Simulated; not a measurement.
# V_C-Se_C (+1) in a 54-atom cell of CaC2 (C2/m)

One charge state (+1) of a complex in CaC2 (C2/m), run in a cell of 54 host atoms with 1 site emptied and Se put on another atom's site.

Calculated with an electronic-structure code; plane-wave PAW DFT, LDA; relaxation and single points of a defect supercell at fixed charge in a uniform background.

## (1) Starting point

The cell holds 53 atoms: 18 Ca, 34 C and 1 Se. Its edges and angles: a = 11.835 Å, b = 11.835 Å, c = 7.271 Å, α = 104.8°, β = 104.8°, γ = 56.2°. It derives from CaC2 (space group C2/m). Nearest the centre at fractional (0.333, 0.667, 0.500): Se32 at 0.62 Å, Ca31 at 2.60 Å, Ca7 at 2.60 Å, Ca13 at 3.00 Å, Ca12 at 3.00 Å, Ca24 at 3.00 Å, Ca25 at 3.00 Å, C14 at 3.61 Å. The cell carries charge +1.

Known beforehand: the electronic dielectric constant, principal values (3.83, 4.34, 4.51), and the static one, principal values (8.25, 8.77, 9.77), computed on the host (DFPT, LDA).

The cell's shortest repeat is 7.3 Å.

Spin is on, and the cell's moment is fixed at 1 μB.

## (2) Geometry, LDA

Random displacements of about 0.08 Å break the site symmetry at the start, so that the relaxation can reach a distorted minimum if there is one. Forces are taken at the zone centre alone. The cell holds 1 electron fewer than the neutral one, with a uniform background that keeps it neutral on the whole. The electron count is odd, so at least one spin is unpaired; this run locks the moment at 1 μB.

The input, qp1_M1.relax/input.yaml:

```yaml
crystal:
  lattice:
    - [10.43868121, -5.57767521, -0.00361514]
    - [10.43868121, 5.57767521, -0.00361514]
    - [-2.10656509, 0.0, 6.95953574]
  atoms:
    - { symbol: Ca, position: [0.26719191, 0.26719191, 0.75337493] }
    - { symbol: Ca, position: [0.06614142, 0.06614142, 0.24662507] }
    - { symbol: C, position: [0.02694045, 0.02694045, 0.56588881] }
    - { symbol: C, position: [0.30639288, 0.30639288, 0.43411119] }
    - { symbol: C, position: [0.15021787, 0.15021787, 0.05942569] }
    - { symbol: C, position: [0.18311546, 0.18311546, 0.94057431] }
    - { symbol: Ca, position: [0.26719191, 0.60052524, 0.75337493] }
    - { symbol: Ca, position: [0.06614142, 0.39947476, 0.24662507] }
    - { symbol: C, position: [0.02694045, 0.36027378, 0.56588881] }
    - { symbol: C, position: [0.15021787, 0.4835512, 0.05942569] }
    - { symbol: C, position: [0.18311546, 0.5164488, 0.94057431] }
    - { symbol: Ca, position: [0.26719191, 0.93385858, 0.75337493] }
    - { symbol: Ca, position: [0.06614142, 0.73280809, 0.24662507] }
    - { symbol: C, position: [0.02694045, 0.69360712, 0.56588881] }
    - { symbol: C, position: [0.30639288, 0.97305955, 0.43411119] }
    - { symbol: C, position: [0.15021787, 0.81688454, 0.05942569] }
    - { symbol: C, position: [0.18311546, 0.84978213, 0.94057431] }
    - { symbol: Ca, position: [0.60052524, 0.26719191, 0.75337493] }
    - { symbol: Ca, position: [0.39947476, 0.06614142, 0.24662507] }
    - { symbol: C, position: [0.36027378, 0.02694045, 0.56588881] }
    - { symbol: C, position: [0.63972622, 0.30639288, 0.43411119] }
    - { symbol: C, position: [0.4835512, 0.15021787, 0.05942569] }
    - { symbol: C, position: [0.5164488, 0.18311546, 0.94057431] }
    - { symbol: Ca, position: [0.60052524, 0.60052524, 0.75337493] }
    - { symbol: Ca, position: [0.39947476, 0.39947476, 0.24662507] }
    - { symbol: C, position: [0.36027378, 0.36027378, 0.56588881] }
    - { symbol: C, position: [0.63972622, 0.63972622, 0.43411119] }
    - { symbol: C, position: [0.4835512, 0.4835512, 0.05942569] }
    - { symbol: C, position: [0.5164488, 0.5164488, 0.94057431] }
    - { symbol: Ca, position: [0.60052524, 0.93385858, 0.75337493] }
    - { symbol: Ca, position: [0.39947476, 0.73280809, 0.24662507] }
    - { symbol: Se, position: [0.36027378, 0.69360712, 0.56588881] }
    - { symbol: C, position: [0.63972622, 0.97305955, 0.43411119] }
    - { symbol: C, position: [0.4835512, 0.81688454, 0.05942569] }
    - { symbol: C, position: [0.5164488, 0.84978213, 0.94057431] }
    - { symbol: Ca, position: [0.93385858, 0.26719191, 0.75337493] }
    - { symbol: Ca, position: [0.73280809, 0.06614142, 0.24662507] }
    - { symbol: C, position: [0.69360712, 0.02694045, 0.56588881] }
    - { symbol: C, position: [0.97305955, 0.30639288, 0.43411119] }
    - { symbol: C, position: [0.81688454, 0.15021787, 0.05942569] }
    - { symbol: C, position: [0.84978213, 0.18311546, 0.94057431] }
    - { symbol: Ca, position: [0.93385858, 0.60052524, 0.75337493] }
    - { symbol: Ca, position: [0.73280809, 0.39947476, 0.24662507] }
    - { symbol: C, position: [0.69360712, 0.36027378, 0.56588881] }
    - { symbol: C, position: [0.97305955, 0.63972622, 0.43411119] }
    - { symbol: C, position: [0.81688454, 0.4835512, 0.05942569] }
    - { symbol: C, position: [0.84978213, 0.5164488, 0.94057431] }
    - { symbol: Ca, position: [0.93385858, 0.93385858, 0.75337493] }
    - { symbol: Ca, position: [0.73280809, 0.73280809, 0.24662507] }
    - { symbol: C, position: [0.69360712, 0.69360712, 0.56588881] }
    - { symbol: C, position: [0.97305955, 0.97305955, 0.43411119] }
    - { symbol: C, position: [0.81688454, 0.81688454, 0.05942569] }
    - { symbol: C, position: [0.84978213, 0.84978213, 0.94057431] }
  host:
    repeats: [3, 3, 1]
    atoms:
      - { symbol: Ca, position: [0.80157573, 0.80157573, 0.75337493] }
      - { symbol: Ca, position: [0.19842427, 0.19842427, 0.24662507] }
      - { symbol: C, position: [0.08082135, 0.08082135, 0.56588881] }
      - { symbol: C, position: [0.91917865, 0.91917865, 0.43411119] }
      - { symbol: C, position: [0.45065361, 0.45065361, 0.05942569] }
      - { symbol: C, position: [0.54934639, 0.54934639, 0.94057431] }
total_charge: 1
basis:
  ecutwfc: 420
  xc_grid: 2
hamiltonian:
  xc: lda
kpoints:
  mp_grid: { grid: [1, 1, 1] }
magnetization:
  spin_polarized: true
  initial_magnetization: 1
  spin_locking: { lock_magnetization: hard }
scf:
  occupations: { method: fixed }
  max_iter: 100
output:
  forces: true
  charged_corrections:
    epsilon: [[4.48, 0.0, -0.06], [0.0, 3.83, 0.0], [-0.06, 0.0, 4.37]]
    static_epsilon: [[8.66, 0.0, 0.68], [0.0, 8.77, 0.0], [0.68, 0.0, 9.36]]
    defect_position: [0.333333, 0.666667, 0.5]
relax:
  f_tol: 0.02
  max_steps: 80
  random_displacement: { amplitude: 0.08, seed: 2579 }
checkpoint:
  write: "../qp1_M1.relax.run"
  compress: false
  write_wavefunctions: true
  write_every: 100000
```

On the command line:

```console
> dft run input.yaml --threads 4 --pin off --max-ram 6594MiB --backend cpu --events-out ev --progress --plain --runs-dir out
```

Numbers of over 12 decimals in the logs are rounded to 6 here.

Log:

```text
[... repeated set-up lines and file paths are left out, and long positions are rounded to six places ...]
Engine: dft, x86_64-unknown-linux-gnu
Pseudopotentials: kind: paw
Pseudopotential: Ca, paw, valence charge 10, recommended cutoff 420 eV (normal), Ca.paw
Pseudopotential: C, paw, valence charge 4, recommended cutoff 420 eV (normal), C.paw
Pseudopotential: Se, paw, valence charge 16, recommended cutoff 420 eV (normal), Se.paw
Functional definition: SPW92
  exchange = slater_x
  correlation = pw_c
Crystal: 53 atoms, lattice volume = 810.333 Å³
Basis set: ecut = 420 eV, 15815 PW (Γ), exchange–correlation on 160×160×100 points (8 copies of the dense FFT grid, shifted against one another)
Bands: 219, of which v1, the nominal top of the filled ones, is band 166 counted from 1 (165 counted from 0)
Symmetry: 1 space group operations
k-points: 1
Non-local potential: Ca, projectors of the file, l = 0: 3, l = 1: 2, l = 2: 2
Non-local potential: C, projectors of the file, l = 0: 2, l = 1: 2, l = 2: 1
Non-local potential: Se, projectors of the file, l = 0: 2, l = 1: 2, l = 2: 3, l = 3: 1
PAW form: soft (Blöchl's): semilocal exchange-correlation on the pseudo side does not see the compensation charge
PAW frozen core: Ca, regenerated for the run's functional, and the local potential with it (the file was generated under x = pbe(κ = 0.804, μ = 0.219515), c = pbe(β = 0.066725))
PAW frozen core: C, regenerated for the run's functional, and the local potential with it (the file was generated under x = pbe(κ = 0.804, μ = 0.219515), c = pbe(β = 0.066725))
PAW frozen core: Se, regenerated for the run's functional, and the local potential with it (the file was generated under x = pbe(κ = 0.804, μ = 0.219515), c = pbe(β = 0.066725))
PAW one-centre angular grid: Ca, 110 points (default); XC on 64 Gauss nodes
PAW one-centre angular grid: C, 110 points (default); XC on 64 Gauss nodes
PAW one-centre angular grid: Se, 590 points (default); XC on 64 Gauss nodes
Initial density: superposition of atomic densities (chi_scale 0.1, normalization cell, long waves kept (reshape's long-wave potential 0.11 eV rms))
Starting moments: Σ|m| = 1 μB on 53 of 53 sites
Initial wavefunctions: pseudopotential atomic-orbital guess
Functional: x = slater, c = lda
SCF iter   1: F=—  HF=-45577.669519 eV  |F-HF|=—  |Δ(HF+E_count)|=         —  Δρ=4.89e-2 (↑4.70e-2 ↓4.89e-2)  dr2=7.74e1  dr2_m=1.06e-1  M=1.000 μB ∫|m|=1.046 μB  β_m=0.30  ethr=3.10e-3  ⟨swp⟩=4.0  Hψ=1288  notcnv=0  defer=96
preconditioner: auto → Resta (q_TF=auto, 2.350 Å⁻¹)  ε∞=4.3  [insulator: Δε(μ)=0.271 eV  Ē_g=9.325 eV  n_scr=182 (ndim 8)  ℏωp=17.1 eV  f_vac=0.000  ε∞_Penn≈4.3]
spin=Collinear: Resta preconditioning applied to the charge; magnetization (m = ρ↑ − ρ↓) channel mixes plain (no charge-response kernel on spin).
SCF iter   2: F=—  HF=-45561.823151 eV  |F-HF|=—  |Δ(HF+E_count)|=    1.58e1  Δρ=3.21e-2 (↑3.08e-2 ↓3.21e-2)  dr2=3.10e1  dr2_m=7.37e-2  M=1.000 μB ∫|m|=1.038 μB  β_m=0.55  ethr=3.10e-3  ⟨swp⟩=2.5  Hψ=643  notcnv=0  defer=96
SCF iter   3: F=—  HF=-45551.174556 eV  |F-HF|=—  |Δ(HF+E_count)|=    1.06e1  Δρ=1.03e-2 (↑5.71e-3 ↓1.03e-2)  dr2=2.70e0  dr2_m=1.49e-1  M=1.000 μB ∫|m|=1.098 μB  β_m=0.70  ethr=3.10e-3  ⟨swp⟩=3.0  Hψ=775  notcnv=0  defer=96
SCF iter   4: F=—  HF=-45550.965874 eV  |F-HF|=—  |Δ(HF+E_count)|=   2.09e-1  Δρ=6.51e-3 (↑3.21e-3 ↓6.51e-3)  dr2=1.38e0  dr2_m=3.99e-2  M=1.000 μB ∫|m|=1.085 μB  β_m=0.64  ethr=8.14e-4  ⟨swp⟩=2.5  Hψ=622  notcnv=0  defer=100
SCF iter   5: F=—  HF=-45550.723814 eV  |F-HF|=—  |Δ(HF+E_count)|=   2.42e-1  Δρ=2.68e-3 (↑1.15e-3 ↓2.68e-3)  dr2=1.71e-1  dr2_m=1.15e-2  M=1.000 μB ∫|m|=1.077 μB  β_m=0.74  ethr=4.18e-4  ⟨swp⟩=2.5  Hψ=491  notcnv=0  defer=103
SCF iter   6: F=—  HF=-45550.710564 eV  |F-HF|=—  |Δ(HF+E_count)|=   1.32e-2  Δρ=1.93e-3 (↑8.15e-4 ↓1.93e-3)  dr2=9.35e-2  dr2_m=4.94e-3  M=1.000 μB ∫|m|=1.082 μB  β_m=0.63  ethr=5.16e-5  ⟨swp⟩=3.0  Hψ=680  notcnv=0  defer=103
SCF iter   7: F=—  HF=-45550.698262 eV  |F-HF|=—  |Δ(HF+E_count)|=   1.23e-2  Δρ=4.45e-4 (↑3.19e-4 ↓4.45e-4)  dr2=4.96e-3  dr2_m=3.04e-4  M=1.000 μB ∫|m|=1.080 μB  β_m=0.71  ethr=2.83e-5  ⟨swp⟩=2.0  Hψ=564  notcnv=0  defer=103
SCF iter   8: F=—  HF=-45550.699998 eV  |F-HF|=—  |Δ(HF+E_count)|=   1.74e-3  Δρ=4.49e-4 (↑1.39e-4 ↓4.49e-4)  dr2=5.85e-3  dr2_m=2.95e-4  M=1.000 μB ∫|m|=1.081 μB  β_m=0.71  ethr=1.50e-6  ⟨swp⟩=2.0  Hψ=570  notcnv=0  defer=103
SCF iter   9: F=—  HF=-45550.699737 eV  |F-HF|=—  |Δ(HF+E_count)|=   2.62e-4  Δρ=2.44e-4 (↑5.86e-5 ↓2.44e-4)  dr2=1.85e-3  dr2_m=9.53e-5  M=1.000 μB ∫|m|=1.082 μB  β_m=0.67  ethr=1.50e-6  ⟨swp⟩=2.0  Hψ=487  notcnv=0  defer=103
SCF iter  10: F=—  HF=-45550.699635 eV  |F-HF|=—  |Δ(HF+E_count)|=   1.02e-4  Δρ=4.83e-5 (↑3.26e-5 ↓4.83e-5)  dr2=7.78e-5  dr2_m=2.34e-6  M=1.000 μB ∫|m|=1.082 μB  β_m=0.61  ethr=5.59e-7  ⟨swp⟩=2.0  Hψ=438  notcnv=0  defer=103
SCF iter  11: F=—  HF=-45550.699629 eV  |F-HF|=—  |Δ(HF+E_count)|=   5.76e-6  Δρ=2.04e-5 (↑1.14e-5 ↓2.04e-5)  dr2=9.51e-6  dr2_m=6.79e-7  M=1.000 μB ∫|m|=1.082 μB  β_m=0.64  ethr=3.02e-9  ⟨swp⟩=2.0  Hψ=1243  notcnv=0
SCF iter  12: F=—  HF=-45550.699629 eV  |F-HF|=—  |Δ(HF+E_count)|=   4.21e-7  Δρ=6.46e-6 (↑4.82e-6 ↓6.46e-6)  dr2=1.38e-6  dr2_m=6.12e-8  M=1.000 μB ∫|m|=1.082 μB  β_m=0.68  ethr=2.87e-9  ⟨swp⟩=3.0  Hψ=1015  notcnv=0
SCF iter  13: F=-45550.699629 eV  HF=-45550.699629 eV  |F-HF|=2.44e-7  |Δ(HF+E_count)|=   9.31e-8  Δρ=2.84e-6 (↑2.36e-6 ↓2.84e-6)  dr2=3.47e-7  dr2_m=5.91e-9  M=1.000 μB ∫|m|=1.082 μB  ethr=4.18e-10  ⟨swp⟩=3.0  Hψ=1104  notcnv=0
SCF 1 converged in 13 iterations: F = -45550.699629 eV  dr2 = 3.47e-7
  greatest PAW one-centre occupation: 1.000 electrons in one spin orbital (limit 2), on the Se atom at site 31 (counted from 0), in its partial waves of l = 2
relax step   1: F+E_penalty+E_count = -45550.69962924 eV  Δ(F+E_penalty+E_count) = +0.000e0 eV  max|allowed force component| = 1.457e1 eV/Å  Δτ_max = 0.0000 Å  (13 SCF iters, dr2 threshold 1.00e-5 eV, accepted)
[... the SCF cycles and remarks between the steps are left out from here to the last step ...]
relax step   2: F+E_penalty+E_count = -45556.28654176 eV  Δ(F+E_penalty+E_count) = -5.587e0 eV  max|allowed force component| = 1.590e0 eV/Å  Δτ_max = 0.1948 Å  (8 SCF iters, dr2 threshold 1.00e-4 eV, accepted)
relax step   3: F+E_penalty+E_count = -45556.74568350 eV  Δ(F+E_penalty+E_count) = -4.591e-1 eV  max|allowed force component| = 3.923e-1 eV/Å  Δτ_max = 0.1948 Å  (6 SCF iters, dr2 threshold 1.00e-4 eV, accepted)
relax step   4: F+E_penalty+E_count = -45556.83570106 eV  Δ(F+E_penalty+E_count) = -9.002e-2 eV  max|allowed force component| = 1.514e-1 eV/Å  Δτ_max = 0.1685 Å  (7 SCF iters, dr2 threshold 9.62e-6 eV, accepted)
relax step   5: F+E_penalty+E_count = -45556.84823220 eV  Δ(F+E_penalty+E_count) = -1.253e-2 eV  max|allowed force component| = 9.022e-3 eV/Å  Δτ_max = 0.0327 Å  (7 SCF iters, dr2 threshold 1.43e-6 eV, accepted)
iter 1 solved again at ethr=1.30e-10 eV; its pass at ethr=3.10e-3 eV (dr2=4.29e-7 eV) is discarded
SCF iter   1: F=—  HF=-45556.848232 eV  |F-HF|=—  |Δ(HF+E_count)|=         —  Δρ=4.27e-6 (↑4.27e-6 ↓4.26e-6)  dr2=4.29e-7  dr2_m=1.94e-9  M=1.000 μB ∫|m|=1.087 μB  β_m=0.30  ethr=1.30e-10  ⟨swp⟩=1.0  Hψ=1010  notcnv=0  defer=96
SCF iter   2: F=—  HF=-45556.848232 eV  |F-HF|=—  |Δ(HF+E_count)|=   4.24e-9  Δρ=3.01e-6 (↑3.01e-6 ↓3.01e-6)  dr2=2.04e-7  dr2_m=9.91e-10  M=1.000 μB ∫|m|=1.087 μB  β_m=0.58  ethr=1.30e-10  ⟨swp⟩=2.0  Hψ=345  notcnv=0  defer=96
iter 3 did not close the SCF: its close was put off for a magnetic moment that had not settled (scf_convergence_deferred on its scf_iter line)
SCF iter   3: F=-45556.848232 eV  HF=-45556.848232 eV  |F-HF|=4.88e-8  |Δ(HF+E_count)|=   3.98e-8  Δρ=1.38e-6 (↑1.31e-6 ↓1.38e-6)  dr2=8.43e-8  dr2_m=4.56e-10  M=1.000 μB ∫|m|=1.087 μB  β_m=0.55  ethr=3.02e-11  ⟨swp⟩=4.0  Hψ=1119  notcnv=0
SCF iter   4: F=-45556.848232 eV  HF=-45556.848232 eV  |F-HF|=4.80e-10  |Δ(HF+E_count)|=   4.22e-9  Δρ=2.63e-7 (↑2.63e-7 ↓2.55e-7)  dr2=1.84e-9  dr2_m=8.74e-12  M=1.000 μB ∫|m|=1.087 μB  ethr=2.55e-11  ⟨swp⟩=2.0  Hψ=1046  notcnv=0
SCF 6 converged in 4 iterations: F = -45556.848232 eV  dr2 = 1.84e-9
relax step   6: F+E_penalty+E_count = -45556.84823229 eV  Δ(F+E_penalty+E_count) = -8.737e-8 eV  max|allowed force component| = 9.023e-3 eV/Å  Δτ_max = 0.0000 Å  (4 SCF iters, accepted)
NSCF: frozen V_eff on 1 k-points
the band table was solved once a step of the walk had ended and its energy, with any forces and stress, was formed, with the checks that follow a solve (2131 applications of the Hamiltonian). They found nothing against the state; [...]
SCF converged after 4 iterations
Magnetization: 1.0000 μB (166.0000 up, 165.0000 down)
Absolute magnetization: 1.0737 μB (∫|ρ↑−ρ↓|, with the PAW one-centre terms)
Spin contamination: 0.0010 ħ² per cell (⟨S²⟩ above its minimum at these occupations)
Per-site moments (μB) at R_I (Å): [(0.00024683, 1.036449), (0.000372791, 1.036704), (0.00852376, 0.516185), [... 50 left out ...]
Free energy (F): -45556.848232 eV
Harris-Foulkes:  -45556.848232 eV  (|F-HF|=4.80e-10)
Internal energy: -45556.848232 eV  (E = F + TS)
E sigma→0 (E₀):  -45556.848232 eV
Fermi energy:    4.810760 (↑ 4.810760, ↓ 4.792524) eV
--- Per-component energies (eV) ---
  E_band       = -2935.372605
  E_kinetic    = 8078.280964
  E_local      = -19291.785211  (includes V_loc(G=0)·N_el)
  E_nonlocal   = 1608.624073
  E_hartree    = 6509.282324
  E_xc         = -4132.488763
  E_vxc        = -5139.143138  (∫ρ·V_xc dr)
  E_paw        = -19625.113855  (= ΣΔE_a)
  E_vpaw       = -1209.913431  (= ΣTr[D̂ρ^β])
  E_aug_tail   = -0.000365  (compensation charges beyond the density's cutoff)
  E_ewald      = -18713.098051
  E_core_change = 9.450651  (= ΣΔE_core)
  E_smearing   = -0.000000  (= −TS)
  E_closure    = 0.000000  (closes the sum)
  E_deformation_potential = 15.168064  (in the stress; not in F)
  Σ components = -45556.848232   (vs F -45556.848232, Δ=0.00e0)
--- Forces (eV/Å), atoms counted from 1 ---
  atom   1  Ca     0.00109456    -0.00231039    -0.00011733
  atom   2  Ca    -0.00145957     0.00149837    -0.00314466
  [... 4 atoms left out ...]
  atom   7  Ca     0.00266525     0.00120359    -0.00055665
  [... 4 atoms left out ...]
  atom  12  Ca     0.00358726     0.00432123    -0.00333951
  atom  13  Ca    -0.00025229     0.00267415     0.00082939
  atom  14  C     -0.00041259    -0.00678594     0.00368893
  atom  15  C     -0.00259744    -0.00242319    -0.00194478
  [... 8 atoms left out ...]
  atom  24  Ca    -0.00094902    -0.00327129     0.00159967
  atom  25  Ca    -0.00081931    -0.00241846     0.00329060
  atom  26  C      0.00106322     0.00043320     0.00042973
  [... 4 atoms left out ...]
  atom  31  Ca    -0.00242423     0.00150023    -0.00107596
  atom  32  Se    -0.00215860     0.00040314    -0.00246073
  [... 21 atoms left out ...]
  max |Σ_I F_I| component: 1.41e-5 eV/Å
--- Charged-cell corrections in eV (Makov–Payne, q = +1.000 e, ε = [[8.660, 0.000, 0.680], [0.000, 8.770, 0.000], [0.680, 0.000, 9.360]]) ---
  F (periodic)     = -45556.848232  (uncorrected; the corrections below are reported, never added to it)
  E_corr1          = +0.236861  (monopole, q²α_M/2ε̄L, of the cell on which ε is isotropic)
  F Makov-Payne    = -45556.611371  (F + E_corr1; no measured alignment; for a localised charge, not one spread in a band: unchecked)
  no potential alignment in this run, which stands beside a crystal: run the host's input off dft write-host-input, and read the two finished runs by dft place-levels (neither reads a slab, a wire or a sheet, whose cell leaves a vacuum)
--- Band table (eV) ---
  k-point 0 ↑: bands = ["-41.1159", "-41.0798", "-41.0405", "-40.8983", [... 211 left out ...] "11.4906", "11.7438", "11.7519", "11.7590"]
  k-point 0 ↓: bands = ["-41.0240", "-41.0051", "-40.9668", "-40.8762", [... 211 left out ...] "11.5119", "11.7481", "11.7625", "11.7647"]
--- Relaxed structure (6 steps of the walk, 6 accepted, 0 SCFs on fresh bases) ---
  F+E_penalty+E_count = -45556.84823229 eV   max|allowed force component| = 9.023e-3 eV/Å
  atoms:
    - { symbol: Ca, position: [0.266814, 0.268629, 0.755411] }
    - { symbol: Ca, position: [0.065388, 0.067793, 0.249194] }
    [... 4 atoms left out ...]
    - { symbol: Ca, position: [0.262079, 0.598231, 0.774684] }
    [... 4 atoms left out ...]
    - { symbol: Ca, position: [0.263884, 0.942946, 0.758291] }
    - { symbol: Ca, position: [0.058628, 0.737772, 0.247126] }
    - { symbol: C, position: [0.028375, 0.694851, 0.569244] }
    - { symbol: C, position: [0.307139, 0.972774, 0.435602] }
    [... 8 atoms left out ...]
    - { symbol: Ca, position: [0.607125, 0.599740, 0.757515] }
    - { symbol: Ca, position: [0.401814, 0.394550, 0.246458] }
    - { symbol: C, position: [0.358435, 0.364876, 0.568995] }
    [... 4 atoms left out ...]
    - { symbol: Ca, position: [0.403571, 0.739256, 0.230090] }
    - { symbol: Se, position: [0.332921, 0.668782, 0.502565] }
    [... 21 atoms left out ...]
```

The job ended after 24 s (4 threads of Intel Xeon 6975P-C (Granite Rapids), shared host; peak memory 1.3 GiB).

Step by step:

```
step  energy less that of the first step (eV)  largest force component (eV/Å)
   1                                   0.0000                         14.5747
   2                                  -5.5869                          1.5901
   3                                  -6.0461                          0.3923
   4                                  -6.1361                          0.1514
   5                                  -6.1486                          0.0090
   6                                  -6.1486                          0.0090
```

The atoms that moved most (Å, from the sites as typed, ahead of the random displacement, the mean shift of all atoms taken out):

```
atom      dx      dy      dz  length
Se32  -0.416   0.000  -0.448   0.611
 Ca7  -0.126   0.001   0.141   0.189
Ca31   0.141  -0.001  -0.123   0.187
 C10  -0.045   0.000   0.113   0.122
 C35   0.062  -0.001  -0.093   0.112
 C11  -0.078  -0.001   0.080   0.112
 C34   0.090   0.001  -0.065   0.111
Ca24   0.048  -0.056   0.021   0.076
```

The largest force component ends at 0.0090 eV/Å, within the tolerance of 0.02 eV/Å. The energy fell by 6.15 eV, counted from the randomly displaced start.

Neighbours of the ideal centre at the end:

```
atom  distance (Å)
Se32         0.026
Ca31         2.788
 Ca7         2.794
Ca25         3.042
Ca13         3.058
Ca24         3.072
Ca12         3.091
 C26         3.572
 C14         3.591
 C27         3.594
 C15         3.604
 C28         3.613
 C16         3.626
```

[end of part 1 of 3]

[Logs are printed without paths, hosts, clocks, repeated set-up lines and the standing remarks that a program may print on its own settings, such as how far it seeks lower states.]

[Hosts, paths, dates, database ids (printed as entryN), source tags and the programs' standing remarks are cut or masked in the printed files.]

[A defect's name tells the site on which it was built; relaxed atoms can leave that site.]

[For some hosts the program warned that the k-mesh of the response run may be too coarse for force constants and the static dielectric constant; such warnings are not shown here.]
